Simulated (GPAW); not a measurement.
**RbCl: optical spectrum from first principles**

Aim: the dielectric function of RbCl, and the optical constants that follow from it. The cell comes from an older database entry, whose edges can differ from later determinations, mostly by under a per cent.

Calculated with GPAW 26.7.0; DFT, LDA, plane-wave PAW (GPAW data sets), scalar-relativistic, RPA, optical limit.

Most raw output is cut from this account.

The database entry behind the starting cell differs from later determinations by our own check (about 0.5 % short), so it need not match the best structure at ambient conditions.

## 1. The starting structure

It takes space group Fm-3m (No. 225, cubic). The conventional cell has a = 6.548 Å, b = 6.548 Å, c = 6.548 Å, α = 90.00°, β = 90.00°, γ = 90.00°. Rb has 6 Cl at 3.27 Å nearest. Nearest to Cl lie 6 Rb at 3.27 Å. Farther neighbours and most contacts between anions are not listed.

As a file:

```
Rb Cl
1.0
     0.00000    3.27400    3.27400
     3.27400    0.00000    3.27400
     3.27400    3.27400    0.00000
Rb Cl
1 1
Direct
  0.00000 0.00000 0.00000
  0.50000 0.50000 0.50000
```

## 2. Ground state

First the ground state: is it a metal or has it a gap?

This step: DFT, LDA, plane-wave PAW (GPAW data sets), scalar-relativistic, ground state (GPAW 26.7.0).

File gs.py:

```python
from ase import Atoms
from ase.dft.bandgap import bandgap
from gpaw import GPAW, PW, FermiDirac

atoms = Atoms(['Rb', 'Cl'],
              cell=[[0.000000000000, 3.274000000000, 3.274000000000],
                    [3.274000000000, 0.000000000000, 3.274000000000],
                    [3.274000000000, 3.274000000000, 0.000000000000]],
              scaled_positions=[[0.000000000000, 0.000000000000, 0.000000000000],
                                [0.500000000000, 0.500000000000, 0.500000000000]],
              pbc=[True, True, True])
atoms.calc = GPAW(mode=PW(450), xc='LDA', kpts={'size': (6, 6, 6), 'gamma': True},
                  occupations=FermiDirac(0.05), maxiter=150, txt='gs.txt')
print('energy (eV)', atoms.get_potential_energy())
print('Fermi level (eV)', atoms.calc.get_fermi_level())
print('valence electrons', atoms.calc.get_number_of_electrons())
print('gap (eV)', bandgap(atoms.calc, output=None)[0])
print('direct gap (eV)', bandgap(atoms.calc, direct=True, output=None)[0])
atoms.calc.write('gs.gpw')
```

Launch:

```bash
OMP_NUM_THREADS=1 python gs.py
```

The job ended after 5 s (1 thread of Arm Neoverse V1, shared host; peak memory 0.15 GiB).

This step gave:

```
energy                 : -7.204 eV
Fermi energy           : 1.412 eV
gap on the k-mesh      : 4.597 eV
direct gap on the mesh : 4.597 eV
electrons              : 16
```

There is a gap, 4.60 eV on this mesh (points off the mesh can give less), so no carriers' term is needed.

## 3. Bands for the response

The response needs many more empty bands than the density does.

This step: DFT, LDA, plane-wave PAW (GPAW data sets), scalar-relativistic, bands at fixed density (GPAW 26.7.0).

File nscf.py:

```python
from ase.dft.bandgap import bandgap
from gpaw import GPAW, FermiDirac

calc = GPAW('gs.gpw').fixed_density(kpts={'size': (10, 10, 10), 'gamma': True}, nbands=49, convergence={'bands': 43},
                                    occupations=FermiDirac(0.001), txt='nscf.txt')
print('gap (eV)', bandgap(calc, output=None)[0])
print('direct gap (eV)', bandgap(calc, direct=True, output=None)[0])
print('top band over the Fermi level (eV)', min(calc.get_eigenvalues(kpt=k)[42] for k in range(len(calc.get_ibz_k_points()))) - calc.get_fermi_level())
calc.write('full.gpw', mode='all')
```

Launch:

```bash
OMP_NUM_THREADS=1 python nscf.py
```

The job ended after 86 s (1 thread; peak memory 0.23 GiB).

## 4. Dielectric function, RPA

Local fields let the induced charge screen the field inside the cell, which as a rule lowers ε, most along directions where the density is uneven.

This step: DFT, LDA, plane-wave PAW (GPAW data sets), scalar-relativistic, RPA, optical limit (GPAW 26.7.0).

File df.py:

```python
from gpaw.response.df import DielectricFunction

df = DielectricFunction('full.gpw', frequencies={'type': 'nonlinear', 'domega0': 0.03, 'omega2': 8},
                        ecut=50,
                        eta=0.2,
                        nbands=43,
                        txt='df.txt')
for direction in ['x']:
    df.get_dielectric_function(xc='RPA', direction=direction, filename=f'df_{direction}.csv')
```

Launch:

```bash
OMP_NUM_THREADS=1 python df.py
```

Elapsed: 12 s, on 1 thread; peak memory 0.3 GiB.

This step gave:

* electronic dielectric constant ε∞, mean over x, y and z (by symmetry where fewer were run): 2.298
* main peak of Im epsilon, first axis: 10.23 eV
* centre of weight of the strongest loss peak in the window: 11.97 eV

Some rows of df_x.csv (energy; Re and Im without local fields; Re and Im with them):

```text
0.000000, 2.712198, -0.000000, 2.298046, -0.000000
0.429336, 2.715967, 0.003533, 2.300817, 0.002599
0.878195, 2.728136, 0.007387, 2.309772, 0.005438
1.347938, 2.750495, 0.011802, 2.326244, 0.008702
1.840057, 2.785802, 0.017161, 2.352308, 0.012688
2.356191, 2.838484, 0.024146, 2.391332, 0.017931
2.898142, 2.916184, 0.034146, 2.449220, 0.025549
3.467895, 3.033791, 0.050685, 2.537740, 0.038469
4.067647, 3.227739, 0.087643, 2.686784, 0.068769
4.699832, 3.578237, 0.287324, 2.961347, 0.245629
5.367152, 3.771825, 0.709541, 3.049030, 0.603376
6.072622, 4.019614, 1.324797, 3.118803, 0.984301
6.819608, 3.648594, 2.258370, 2.933475, 1.527999
7.611886, 2.464024, 2.962685, 2.303643, 2.186335
8.453705, 1.980875, 1.510866, 1.514790, 1.130234
9.349861, 3.170823, 2.774872, 2.541257, 1.437845
10.305790, 0.617264, 3.018005, 1.453292, 2.299063
11.327680, 0.472940, 1.227295, 0.477980, 1.358805
12.422601, 1.257948, 0.977279, 0.920087, 0.775765
13.598673, 1.677423, 1.042532, 1.107498, 0.672694
14.865263, 2.223163, 2.362493, 1.475221, 0.662808
```

Values under the direct gap are tails of Lorentzian lines. The Im ε, E ∥ x by photon energy; read off at these points:

```csv
photon energy (eV),"Im ε, E ∥ x"
0.00,0
0.50,0.00303
1.00,0.00625
1.50,0.00986
2.00,0.0142
2.50,0.0197
3.00,0.0274
3.50,0.0395
4.00,0.0634
4.50,0.150
5.00,0.426
5.50,0.682
6.00,0.912
6.50,1.15
7.00,1.54
7.50,2.08
7.67,2.22
8.00,1.82
8.50,1.06
9.00,1.02
9.50,1.80
10.00,2.15
10.24,2.32
10.50,2.24
11.00,1.87
11.50,1.21
12.00,0.841
12.50,0.780
13.00,0.773
13.50,0.669
14.00,0.647
14.50,0.594
```

Table of Re ε, E ∥ x by photon energy:

photon energy (eV), Re ε, E ∥ x and a bar from the least value:
```
      0.0       2.30 ####################
      0.5       2.30 ####################
      1.0       2.31 #####################
      1.5       2.33 #####################
      2.0       2.36 #####################
      2.5       2.40 ######################
      3.0       2.46 ######################
      3.5       2.54 #######################
      4.0       2.67 #########################
      4.5       2.87 ###########################
      5.0       2.94 ############################
      5.5       2.99 ############################
      6.0       3.14 ##############################
      6.5       2.99 ############################
      7.0       2.81 ##########################
      7.5       2.50 #######################
      8.0       1.47 ###########
      8.5       1.55 ############
      9.0       2.27 ####################
      9.5       2.50 #######################
     10.0       1.92 ################
     10.5       1.24 ########
     11.0       0.49 
     11.5       0.51 
     12.0       0.75 ###
     12.5       0.95 #####
     13.0       1.01 ######
     13.5       1.08 #######
     14.0       1.15 #######
     14.5       1.32 #########
```

Table of refractive index n and extinction k by photon energy:

```csv
photon energy (eV),n,k
0.0,1.52,0
0.5,1.52,1.0e-3
1.0,1.52,0.00205
1.5,1.53,0.00323
2.0,1.54,0.00461
2.5,1.55,0.00635
3.0,1.57,0.00872
3.5,1.60,0.0124
4.0,1.63,0.0194
4.5,1.69,0.0443
5.0,1.72,0.124
5.5,1.74,0.196
6.0,1.79,0.255
6.5,1.76,0.328
7.0,1.73,0.445
7.5,1.70,0.613
8.0,1.38,0.660
8.5,1.31,0.406
9.0,1.54,0.330
9.5,1.67,0.538
10.0,1.55,0.694
10.5,1.38,0.812
11.0,1.10,0.849
11.5,0.957,0.634
12.0,0.970,0.433
12.5,1.05,0.373
13.0,1.07,0.361
13.5,1.08,0.309
14.0,1.11,0.291
14.5,1.18,0.253
```

Values under the direct gap are tails of Lorentzian lines. The Im ε, E ∥ x by photon energy; read off at these points:

```csv
photon energy (eV),without local fields,with local fields
0.00,0,0
0.50,0.00412,0.00303
1.00,0.00848,0.00625
1.50,0.0134,0.00986
2.00,0.0191,0.0142
2.50,0.0265,0.0197
3.00,0.0365,0.0274
3.50,0.0519,0.0395
4.00,0.0813,0.0634
4.50,0.180,0.150
5.00,0.488,0.426
5.50,0.803,0.682
6.00,1.21,0.912
6.50,1.68,1.15
7.00,2.27,1.54
7.50,2.93,2.08
7.61,2.96,2.18
7.67,2.93,2.22
8.00,2.22,1.82
8.50,1.44,1.06
9.00,1.83,1.02
9.50,3.34,1.80
9.62,3.46,2.00
10.00,3.38,2.15
10.24,3.17,2.32
10.50,2.69,2.24
11.00,1.64,1.87
11.50,1.11,1.21
12.00,0.921,0.841
12.50,0.998,0.780
13.00,1.03,0.773
13.50,1.01,0.669
14.00,1.20,0.647
14.50,1.59,0.594
```

The reflectivity at normal incidence, E ∥ x by photon energy; read off at these points:

```csv
photon energy (eV),"reflectivity at normal incidence, E ∥ x (%)"
0.00,4.20
0.50,4.22
1.00,4.27
1.50,4.36
2.00,4.48
2.50,4.66
3.00,4.91
3.50,5.26
4.00,5.78
4.50,6.66
5.00,7.20
5.50,7.77
6.00,8.80
6.50,8.86
7.00,9.60
7.50,11.3
7.67,11.6
8.00,9.52
8.50,4.75
9.00,6.13
9.50,9.96
10.00,11.2
10.50,12.7
10.88,14.4
11.00,14.2
11.50,9.56
12.00,4.65
12.50,3.26
13.00,3.06
13.50,2.31
14.00,2.14
14.50,1.98
```

From ε follow the optical constants at some laser and lamp lines:

```csv
wavelength (nm),n,k,R (%),1/α
1550,1.52,0.002,4.2,76 µm
1064,1.52,0.002,4.3,35 µm
633,1.54,0.004,4.5,11 µm
532,1.55,0.006,4.6,7.4 µm
450,1.56,0.007,4.8,4.8 µm
405,1.57,0.009,4.9,3.5 µm
193,1.75,0.329,8.8,47 nm
```

Below the direct gap, k and the depth come from the tails of the Lorentzian lines, not from transitions.

Rows near the edge hang on the gap, which this functional as a rule makes too small, and phonon-assisted absorption is left out.

## 5. Summary of results

| Quantity | Value |
| --- | --- |
| electronic dielectric constant ε∞, mean over x, y and z (by symmetry where fewer were run) (RPA) | 2.30 |
| main peak of Im epsilon, first axis | 10.2 eV |
| centre of weight of the strongest loss peak in the window, first axis | 12.0 eV |

What this shows: At this level (LDA, RPA) RbCl has ε∞ = 2.30 and n = 1.52 at 1550 nm, and Im ε peaks at 10.2 eV. On the mesh the gap is 4.60 eV and the least direct gap 4.60 eV. Local fields change the static value along x from 2.71 to 2.30 (-15 %). Distinct maxima of Im ε, read by a parabola through the highest points, lie at 7.69 eV (2.2) and 10.23 eV (2.3). Excitons and phonon-assisted transitions are missing; LDA gaps are as a rule too small, which pulls the onset down and ε∞ up. The sum runs over mesh points, so small or evenly spaced maxima can still be ripples of the mesh.

[Machine, clock and banner lines and Python warnings are left out of the logs.]

[Logs are printed without paths, hosts, clocks, repeated set-up lines and the standing remarks that a program may print on its own settings, such as how far it seeks lower states.]

[Hosts, paths, dates, database ids (printed as entryN), source tags and the programs' standing remarks are cut or masked in the printed files.]
